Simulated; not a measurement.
### AlFe (Pm-3m): thermal expansion under pressure

Symmetry: Pm-3m, No. 221, cubic system. Conventional cell: a = 2.864 Å, b = 2.864 Å, c = 2.864 Å, α = 90.00°, β = 90.00°, γ = 90.00°. Nearest to Al lie 8 Fe at 2.48 Å. Nearest to Fe lie 8 Al at 2.48 Å. Farther neighbours are not listed.

| Property | Result |
| --- | --- |
| method | DFT PBE, scalar-relativistic, plane waves, PAW (and 1 further level or step) |
| program | unnamed code |
| settings of one run | cutoff 487.2 eV, 16×16×16 k-mesh, Gaussian occupations, smearing width 0.15 eV, collinear spin, search for lower states off, highest temperature 900 K, 4×4×4 q-mesh, PAW set soft 2, starting moments 0 0.79 μB |
| cost | 8 runs, 57 min in all on 8 threads of Arm Neoverse V2, shared host (the runs of this entry) |
| notes | The run is spin-polarised, with a total moment of 0.69 μB a cell (absolute 0.79). The program’s warnings: thermal expansion settings. Between 298.15 and 900 K the bulk modulus falls by 59 % and the Grüneisen parameter grows; in this range the quasi-harmonic approximation, which lacks anharmonicity at fixed volume, tends to overshoot. C_P at room temperature is 94 % of the classical 3R an atom; C_V is 91 %, and the rest is expansion work. In this metal the study includes the electrons’ free energy, which adds a term that grows with temperature, so the heat capacities need not level off at 3R. |
| settings of these figures | PBE, 487.2 eV, k 16×16×16, q 4×4×4, 2 GPa |
| C_P at 298 K | 23.34 J/mol-atom/K |
| entropy at 298 K | 25.23 J/mol-atom/K |
| isothermal bulk modulus at 298 K | 167.4 GPa |
| volume at 298 K | 11.91 Å³/atom |

No expansion can be quoted for AlFe: by the log the coefficient moves by up to 156 × 10⁻⁶/K with the way the phonon sums are taken, more than any value in its table, so a denser q-mesh is needed. At some temperatures (first at 650 K) the program's own estimate of the fit error is large against the linear coefficients, so those rows are unreliable.

[Hosts, paths, dates, database ids (printed as entryN), source tags and the programs' standing remarks are cut or masked in the printed files.]

[A step with changed settings may run another functional than the one named; its input shows which.]
